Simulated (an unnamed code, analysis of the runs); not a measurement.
**Conductance against length: (CH2)2 chain with thiolate ends, between Au (111) faces with adatoms, and longer members**

Aim: the decay constant of the conductance with molecular length.

The experiment to be reproduced. Decay constants of alkanedithiols on gold were reported as 0.8 ± 0.08, 0.83 ± 0.04 and 0.94 ± 0.06 per Å by different methods (as cited by Venkataraman et al., Nano Lett. (2006), arXiv:cond-mat/0603281).

Method: DFT PBE, plane waves, PAW; relaxation of a junction, electrodes held but for their tips, in the first sound run; inputs show where later runs differ, in the unnamed code.

This is a report of a sequence of runs, with most program output left out.

**1. Set-up**

The cell holds 82 atoms: 74 Au, 2 S, 2 C and 4 H. Cell: a = 8.825 Å, b = 8.825 Å, c = 28.742 Å, α = 90.0°, β = 90.0°, γ = 60.0°. Electrodes: Au (111) 3x3 face with an adatom; the apex atoms were set 7.463 Å apart; the free molecule is SCCS. Regions: lower lead, 37 atoms (37 Au); bridge, 8 atoms (2 S, 2 C and 4 H); upper lead, 37 atoms (37 Au). The structure is stacked along c, and the current runs across the ab planes.

**2. Relaxation of the scattering region, 82 atoms, molecule alkane C2, thiolate ends, units 2**

The bridge and the electrodes' tips relax, while 72 atoms stay at the lead's spacing, so that the ends still repeat as a lead.

Input file input.yaml:

```yaml
crystal:
  lattice:
    - [8.8246926292, 0.0, 0.0]
    - [4.4123463146, 7.6424079975, 0.0]
    - [0.0, 0.0, 28.7424927631]
  atoms:
    - { symbol: Au, position: [0.722222222, 0.722222222, 0.0] }
    - { symbol: Au, position: [0.722222222, 0.055555556, 0.0] }
    - { symbol: Au, position: [0.722222222, 0.388888889, 0.0] }
    - { symbol: Au, position: [0.055555556, 0.722222222, 0.0] }
    - { symbol: Au, position: [0.055555556, 0.055555556, 0.0] }
    - { symbol: Au, position: [0.055555556, 0.388888889, 0.0] }
    - { symbol: Au, position: [0.388888889, 0.722222222, 0.0] }
    - { symbol: Au, position: [0.388888889, 0.055555556, 0.0] }
[... 70 atom lines left out ...]
    - { symbol: Au, position: [0.944444444, 0.277777778, 0.916438106] }
    - { symbol: Au, position: [0.277777778, 0.611111111, 0.916438106] }
    - { symbol: Au, position: [0.277777778, 0.944444444, 0.916438106] }
    - { symbol: Au, position: [0.277777778, 0.277777778, 0.916438106] }
kpoints:
  mp_grid: { grid: [2, 2, 1] }
scf:
  occupations: { method: fermi_dirac, width: 0.1 }
hamiltonian:
  xc: pbe
relax:
  constraints:
    - { sites: [0, 1, 2, 3, 4, 5, 6, 7, 8, 9, 10, 11, 12, 13, 14, 15, 16, 17, 18, 19, 20, 21, 22, 23, 24, 25, 26, 27, 28, 29, 30, 31, 32, 33, 34, 35, 46, 47, 48, 49, 50, 51, 52, 53, 54, 55, 56, 57, 58, 59, 60, 61, 62, 63, 64, 65, 66, 67, 68, 69, 70, 71, 72, 73, 74, 75, 76, 77, 78, 79, 80, 81] }
  f_tol: 0.05
  max_steps: 35
```

Command:

```bash
dft run input.yaml --threads 16 --pin off --max-ram 61440MiB --backend cuda --events-out ev --progress --plain --runs-dir out --max-vram 78GiB
```

Run time: 9.9 s. Hardware: 1 × NVIDIA GB200 with 16 threads of Arm Neoverse V2, shared host; peak memory 1.7 GiB.

Relaxation path:

```csv
step,energy less that of the first step (eV),largest force component (eV/Å)
1,0.0000,0.4577
2,-0.1050,0.8158
3,-0.1944,0.2365
4,-0.2293,0.0576
5,-0.2379,0.0536
6,-0.2396,0.0141
```

The atoms that moved most (Å):

| atom | dx | dy | dz | length |
| --- | --- | --- | --- | --- |
| H45 | 0.526 | -0.161 | -0.223 | 0.594 |
| H42 | 0.526 | 0.161 | 0.223 | 0.594 |
| C39 | 0.462 | 0.126 | 0.029 | 0.480 |
| C40 | 0.462 | -0.126 | -0.029 | 0.480 |
| S41 | 0.291 | -0.377 | -0.052 | 0.479 |
| S38 | 0.291 | 0.377 | 0.052 | 0.479 |
| H43 | 0.409 | 0.118 | -0.078 | 0.433 |
| H44 | 0.409 | -0.118 | 0.078 | 0.433 |

Numbers from this step:

* energy at zero smearing: -975411.3833 eV

The largest force component on a free atom ends at 0.014 eV/Å, under the limit of 0.05. The apex atoms end 7.53 Å apart, and their nearest bridge atoms lie at 2.28 Å (Au–S) and 2.28 Å (Au–S).

**3. Transmission between the leads, 82 atoms, molecule alkane C2, thiolate ends, units 2**

This step: DFT PBE, plane waves, PAW; transmission of a junction between electrodes (unnamed code).

The cell is now read as a scatterer between two semi-infinite leads, named by two sites one period apart. The scattering states in its self-consistent potential are matched to the leads' states at each energy. A mesh across the current samples the surface zone of the faces.

Input file input.yaml:

```yaml
crystal:
  lattice:
    - [8.8246926292, 0.0, 0.0]
    - [4.4123463146, 7.6424079975, 0.0]
    - [0.0, 0.0, 28.7424927631]
  atoms:
    - { symbol: Au, position: [0.722222222, 0.722222222, -1.5e-09] }
    - { symbol: Au, position: [0.722222222, 0.055555556, -1.5e-09] }
    - { symbol: Au, position: [0.722222222, 0.388888889, -1.5e-09] }
    - { symbol: Au, position: [0.055555556, 0.722222222, -1.5e-09] }
    - { symbol: Au, position: [0.0555555555, 0.055555556, -1.5e-09] }
    - { symbol: Au, position: [0.0555555555, 0.388888889, -1.5e-09] }
    - { symbol: Au, position: [0.388888889, 0.722222222, -1.5e-09] }
    - { symbol: Au, position: [0.3888888885, 0.055555556, -1.5e-09] }
[... 70 atom lines left out ...]
    - { symbol: Au, position: [0.944444444, 0.277777778, 0.9164381045] }
    - { symbol: Au, position: [0.277777778, 0.611111111, 0.9164381045] }
    - { symbol: Au, position: [0.277777778, 0.944444444, 0.9164381045] }
    - { symbol: Au, position: [0.277777778, 0.277777778, 0.9164381045] }
kpoints:
  mp_grid: { grid: [4, 4, 1] }
scf:
  occupations: { method: fermi_dirac, width: 0.1 }
hamiltonian:
  xc: pbe
output:
  transmission: { leads: [[73, 0]], e_range: [-0.7, 0.7], de: 0.035, kmesh: [4, 4] }
  dos: { projected: true, e_range: [-5, 4] }
  write_potential: true
  write_density: true
  volumetric_format: npy
```

The job ended after 3.3 min (1 × NVIDIA GB200 with 16 threads; peak memory 17 GiB).

Numbers from this step:

```yaml
energy_at_zero_smearing: -975413.6819 eV
transmission_at_the_energy_nearest_the_fermi_level_one_spin: 0.2239
step_of_the_lead_s_hamiltonian: 23 meV
conductance_of_the_junction: 0.2353 G₀
conductance_of_the_bulk_lead_a_3x3_cell_mean_over_the_mesh: 7.680 G₀
channels_of_the_bulk_lead_one_spin_mean_over_the_mesh: 7.688
```

Table of transmission, one spin by energy, zero at the Fermi level:

```
energy (eV)  transmission, one spin
     -0.700                   0.307
     -0.665                   0.395
     -0.630                   0.521
     -0.595                   0.697
     -0.560                   0.896
     -0.525                    1.02
     -0.490                    1.02
     -0.420                   0.950
     -0.385                   0.970
     -0.350                    1.01
     -0.315                    1.02
     -0.280                   0.956
     -0.245                   0.833
     -0.210                   0.697
     -0.175                   0.601
     -0.140                   0.457
     -0.105                   0.391
     -0.070                   0.346
     -0.035                   0.279
      0.000                   0.224
      0.035                   0.186
      0.070                   0.156
      0.105                   0.139
      0.140                   0.122
      0.175                   0.107
      0.210                  0.0901
      0.245                  0.0908
      0.280                  0.0980
      0.315                   0.131
      0.350                   0.270
      0.385                   0.410
      0.420                   0.195
      0.490                  0.0408
      0.525                  0.0363
      0.560                  0.0344
      0.595                  0.0330
      0.630                  0.0318
      0.665                  0.0309
      0.700                  0.0301
```

Table of open channels of the lead, one spin by energy, zero at the Fermi level:

```csv
energy (eV),"open channels of the lead, one spin"
-0.700,5.81
-0.665,5.81
-0.595,5.81
-0.560,5.81
-0.490,5.81
-0.455,5.81
-0.420,6.56
-0.350,6.56
-0.315,7.31
-0.280,7.69
-0.210,7.69
-0.175,7.69
-0.105,7.69
-0.070,7.69
-0.035,7.69
0.000,7.69
0.035,7.69
0.070,7.56
0.105,7.69
0.175,7.69
0.210,7.31
0.280,7.31
0.315,7.31
0.350,7.31
0.420,7.31
0.455,7.31
0.490,7.31
0.560,7.31
0.595,7.31
0.665,7.31
0.700,7.31
```

The planar mean of the electrostatic potential energy, less the Fermi level oscillates, so the rows of the table below give means over windows of 1 Å about each position, cut where the curve ends. Its maxima inside the range that stand out by 2 % of the span (Å: eV): 1.1: 0.868, 3.6: 0.930, 6.0: 0.960, 10.6: 4.84, 13.1: 4.64, 15.8: 4.83, 20.4: 0.848, 22.9: 0.675, 25.0: 0.552, 27.4: 0.744. Its minima: 2.4: -16.2, 4.9: -16.1, 7.3: -15.7, 12.2: 2.75, 14.2: 2.73, 19.1: -16.0, 21.6: -16.2, 24.0: -16.1, 26.4: -16.0.

Planar mean of the electrostatic potential energy, less the Fermi level against z; means over each step:

| z (Å) | planar mean of the electrostatic potential energy, less the Fermi level (eV) |
| --- | --- |
| 0 | -13.8 |
| 1 | -2.65 |
| 2 | -10.8 |
| 3 | -7.87 |
| 4 | -4.79 |
| 5 | -13.1 |
| 6 | -1.65 |
| 7 | -12.9 |
| 8 | -4.05 |
| 9 | 2.97 |
| 10 | 3.82 |
| 11 | 4.27 |
| 12 | 3.03 |
| 13 | 4.18 |
| 14 | 3.18 |
| 15 | 3.74 |
| 16 | 4.36 |
| 17 | 3.00 |
| 18 | 0.403 |
| 19 | -13.2 |
| 20 | -3.81 |
| 21 | -8.95 |
| 22 | -10.0 |
| 23 | -3.13 |
| 24 | -13.8 |
| 25 | -2.08 |
| 26 | -11.6 |
| 27 | -6.95 |
| 28 | -5.72 |

By hand: the program gives 2.7033 × 10^13 S/m² over the cell's cross-section of 67.44 Å² = 6.744 × 10^-19 m², so one cell conducts 1.823 × 10^-5 S. Divided by G0 = 2e²/h = 7.748 × 10^-5 S this is 0.235 G0, a resistance of 54.8 kΩ.

The conductance is 0.235 G₀. The value hangs on where a semilocal functional puts the molecule's levels, which is known only roughly. This chain holds gauche bonds, so it is not the stretched conformer. The lead's Hamiltonian steps by 23.0 meV, which the program lets pass, though it counts in the error estimate. The largest term of the program's error estimate is 34 %, from the steps of its leads' Hamiltonians or their offsets.

**4. Landauer integrals, 82 atoms**

This step: Landauer integrals over the computed T(E), interpolated linearly between its energies (analysis of the runs above).

Conductance and thermopower are moments of T(E) over the thermal window; sliding the window along E stands for a gate that leaves T(E) rigid.

This step gave:

- conductance at 300 K, interpolated from T(E): 0.2362 G₀
- thermopower at 300 K: 40.36 μV/K
- Lorenz number over L0: 1.046

T(E) held rigid; rough near sharp steps of T(E). Table of conductance at 300 K by shift of the leads' level:

```csv
shift of the leads' level (eV),conductance at 300 K (G₀)
-0.350,0.985
-0.300,0.950
-0.250,0.833
-0.200,0.675
-0.150,0.521
-0.100,0.400
-0.050,0.311
0.000,0.236
0.050,0.181
0.100,0.145
0.150,0.120
0.200,0.104
0.250,0.107
0.300,0.151
0.350,0.235
```

T(E) held rigid; rough near sharp steps of T(E). The thermopower at 300 K by shift of the leads' level:

```csv
shift of the leads' level (eV),thermopower at 300 K (μV/K)
-0.350,1.42
-0.300,11.8
-0.250,24.4
-0.200,33.7
-0.150,39.0
-0.100,37.8
-0.050,38.9
0.000,40.4
0.050,36.7
0.100,30.6
0.150,25.0
0.200,9.47
0.250,-29.7
0.300,-61.1
0.350,-32.1
```

The two levels move by half the bias each and T(E) is held rigid. The current from the zero-bias T(E) by bias:

| bias (V) | current from the zero-bias T(E) (μA) |
| --- | --- |
| 0.000 | 0 |
| 0.100 | 1.86 |
| 0.200 | 3.86 |
| 0.300 | 6.14 |
| 0.400 | 8.88 |
| 0.500 | 12.2 |
| 0.600 | 16.2 |
| 0.700 | 20.7 |
| 0.800 | 25.4 |

By hand, Mott's formula: S = −(π²k²T/3e) d ln T/dE, and π²k²T/3e = 7.33 μV/K × eV at 300 K. The computed T is 0.346 at -0.070 eV and 0.156 at +0.070 eV, so d ln T/dE ≈ -5.70 per eV and S ≈ 41.8 μV/K, against 40.4 from the integrals.

The thermopower is 40.4 μV/K. The Lorenz ratio is 1.05, where the Wiedemann-Franz law gives 1. These values rest on a semilocal level alignment and on the mesh across the current. Moving the level by up to 0.1 eV either way gives 31 to 40 μV/K.

**5. Relaxing the junction, 88 atoms, molecule alkane C4, thiolate ends, units 4**

This step: DFT PBE, plane waves, PAW; relaxation of a junction, electrodes held but for their tips (unnamed code).

System of this step: (CH2)4 chain with thiolate ends, between Au (111) faces with adatoms. The cell holds 88 atoms: 74 Au, 2 S, 4 C and 8 H. Its edges and angles: a = 8.825 Å, b = 8.825 Å, c = 31.084 Å, α = 90.0°, β = 90.0°, γ = 60.0°. Electrodes: Au (111) 3x3 face with an adatom; the apex atoms were set 9.805 Å apart; the free molecule is SCCCCS. Regions: lower lead, 37 atoms (37 Au); bridge, 14 atoms (2 S, 4 C and 8 H); upper lead, 37 atoms (37 Au). The structure is stacked along c, and the current runs across the ab planes.

Input file input.yaml:

```yaml
crystal:
  lattice:
    - [8.8246926292, 0.0, 0.0]
    - [4.4123463146, 7.6424079975, 0.0]
    - [0.0, 0.0, 31.0844896299]
  atoms:
    - { symbol: Au, position: [0.722222222, 0.722222222, 0.0] }
    - { symbol: Au, position: [0.722222222, 0.055555556, 0.0] }
    - { symbol: Au, position: [0.722222222, 0.388888889, 0.0] }
    - { symbol: Au, position: [0.055555556, 0.722222222, 0.0] }
    - { symbol: Au, position: [0.055555556, 0.055555556, 0.0] }
    - { symbol: Au, position: [0.055555556, 0.388888889, 0.0] }
    - { symbol: Au, position: [0.388888889, 0.722222222, 0.0] }
    - { symbol: Au, position: [0.388888889, 0.055555556, 0.0] }
[... 76 atom lines left out ...]
    - { symbol: Au, position: [0.944444444, 0.277777778, 0.922733905] }
    - { symbol: Au, position: [0.277777778, 0.611111111, 0.922733905] }
    - { symbol: Au, position: [0.277777778, 0.944444444, 0.922733905] }
    - { symbol: Au, position: [0.277777778, 0.277777778, 0.922733905] }
kpoints:
  mp_grid: { grid: [2, 2, 1] }
scf:
  occupations: { method: fermi_dirac, width: 0.1 }
hamiltonian:
  xc: pbe
relax:
  constraints:
    - { sites: [0, 1, 2, 3, 4, 5, 6, 7, 8, 9, 10, 11, 12, 13, 14, 15, 16, 17, 18, 19, 20, 21, 22, 23, 24, 25, 26, 27, 28, 29, 30, 31, 32, 33, 34, 35, 52, 53, 54, 55, 56, 57, 58, 59, 60, 61, 62, 63, 64, 65, 66, 67, 68, 69, 70, 71, 72, 73, 74, 75, 76, 77, 78, 79, 80, 81, 82, 83, 84, 85, 86, 87] }
  f_tol: 0.05
  max_steps: 35
```

Run time: 41 s. Hardware: 1 × NVIDIA GB200 with 16 threads; peak memory 1.8 GiB; 2 min of CPU time.

Step by step:

```csv
step,energy less that of the first step (eV),largest force component (eV/Å)
1,0.0000,0.6746
2,-0.0673,1.0842
3,-0.1756,0.2557
4,-0.2102,0.0727
5,-0.2333,0.1023
6,-0.2422,0.1001
7,-0.2455,0.0854
8,-0.2479,0.0632
9,-0.2492,0.0743
10,-0.2498,0.1437
11,-0.2514,0.0989
12,-0.2532,0.0272
13,-0.2532,0.0271
14,-0.2550,0.0788
15,-0.2561,0.0570
16,-0.2586,0.0427
17,-0.2599,0.0865
18,-0.2609,0.0654
19,-0.2622,0.0476
20,-0.2632,0.0590
21,-0.2642,0.0472
```

The atoms that moved most (Å):

| atom | dx | dy | dz | length |
| --- | --- | --- | --- | --- |
| H48 | -0.543 | 1.237 | 0.246 | 1.373 |
| H50 | 0.208 | 1.259 | 0.172 | 1.287 |
| H49 | 0.184 | 1.241 | 0.112 | 1.260 |
| H45 | -0.896 | 0.692 | 0.207 | 1.151 |
| C41 | -0.143 | 0.987 | 0.113 | 1.003 |
| C42 | 0.082 | 0.928 | 0.066 | 0.934 |
| H51 | 0.418 | 0.704 | -0.036 | 0.819 |
| S38 | -0.478 | -0.595 | 0.099 | 0.770 |

The largest force component on a free atom ends at 0.047 eV/Å, under the limit of 0.05. The apex atoms end 9.91 Å apart, and their nearest bridge atoms lie at 2.27 Å (Au–S) and 2.27 Å (Au–S).

**6. Transmission, 88 atoms, molecule alkane C4, thiolate ends, units 4**

This step: DFT PBE, plane waves, PAW; transmission of a junction between electrodes (unnamed code).

The transmission is computed for this geometry in the same way.

Changes to input.yaml since step 5:

```diff
@@ -42,18 +42,18 @@
     - { symbol: Au, position: [0.722222222, 0.722222222, 0.231798284] }
-    - { symbol: Au, position: [0.5, 0.5, 0.303655752] }
-    - { symbol: S, position: [0.583803433, 0.563111426, 0.369110192] }
-    - { symbol: C, position: [0.43934202, 0.522130042, 0.402512521] }
-    - { symbol: C, position: [0.46510299, 0.547825771, 0.449967195] }
-    - { symbol: C, position: [0.339501764, 0.518571328, 0.478227656] }
-    - { symbol: C, position: [0.352565787, 0.550131374, 0.526081031] }
-    - { symbol: S, position: [0.55610274, 0.383474409, 0.549966237] }
[... 22 atom lines left out ...]
+    - { symbol: H, position: [0.1862987809, 0.7137180836, 0.5489366483] }
+    - { symbol: H, position: [0.3419767733, 0.7704768578, 0.530051023] }
+    - { symbol: Au, position: [0.4981936607, 0.5061982002, 0.620639778] }
     - { symbol: Au, position: [0.277777778, 0.277777778, 0.690935621] }
@@ -95,3 +95,3 @@
 kpoints:
-  mp_grid: { grid: [2, 2, 1] }
+  mp_grid: { grid: [4, 4, 1] }
 scf:
@@ -100,6 +100,7 @@
   xc: pbe
-relax:
-  constraints:
-    - { sites: [0, 1, 2, 3, 4, 5, 6, 7, 8, 9, 10, 11, 12, 13, 14, 15, 16, 17, 18, 19, 20, 21, 22, 23, 24, 25, 26, 27, 28, 29, 30, 31, 32, 33, 34, 35, 52, 53, 54, 55, 56, 57, 58, 59, 60, 61, 62, 63, 64, 65, 66, 67, 68, 69, 70, 71, 72, 73, 74, 75, 76, 77, 78, 79, 80, 81, 82, 83, 84, 85, 86, 87] }
-  f_tol: 0.05
-  max_steps: 35
+output:
+  transmission: { leads: [[79, 0]], e_range: [-0.7, 0.7], de: 0.035, kmesh: [4, 4] }
+  dos: { projected: true, e_range: [-5, 4] }
+  write_potential: true
+  write_density: true
+  volumetric_format: npy
```

Run time: 4.4 min. Hardware: 1 × NVIDIA GB200 with 16 threads; peak memory 18 GiB; 31 min of CPU time.

Transmission, one spin against energy, zero at the Fermi level:

```
energy (eV)  transmission, one spin
     -0.700                 0.00412
     -0.630                 0.00442
     -0.560                 0.00567
     -0.490                 0.00940
     -0.420                  0.0176
     -0.385                  0.0184
     -0.350                  0.0148
     -0.315                  0.0103
     -0.245                 0.00497
     -0.175                 0.00406
     -0.140                  0.0178
     -0.105                 0.00279
     -0.035                 0.00122
      0.000                 0.00105
      0.035                  9.3e-4
      0.105                  7.5e-4
      0.175                  6.1e-4
      0.245                  5.5e-4
      0.315                  8.3e-4
      0.350                 0.00198
      0.385                 0.00655
      0.420                  8.1e-4
      0.490                  2.4e-4
      0.560                  2.1e-4
      0.630                  2.0e-4
      0.700                  1.9e-4
```

The conductance is 0.00121 G₀. The conductance is 0.0052 times that of the last run that gave one. This chain holds gauche bonds, so it is not the stretched conformer. The lead's Hamiltonian steps by 23.5 meV, which the program lets pass, though it counts in the error estimate. The largest term of the program's error estimate is 100 %, from the steps of its leads' Hamiltonians or their offsets.

**7. Landauer integrals, 88 atoms**

This step: Landauer integrals over the computed T(E), interpolated linearly between its energies (analysis of the runs above).

The thermopower is 71.5 μV/K. The Lorenz ratio is 1.62, where the Wiedemann-Franz law gives 1. These values rest on a semilocal level alignment and on the mesh across the current. Moving the level by up to 0.1 eV either way gives 29 to 122 μV/K.

[end of part 1 of 2]

[Logs are printed without paths, hosts, clocks, repeated set-up lines and the standing remarks that a program may print on its own settings, such as how far it seeks lower states.]

[Hosts, paths, dates, database ids (printed as entryN), source tags and the programs' standing remarks are cut or masked in the printed files.]
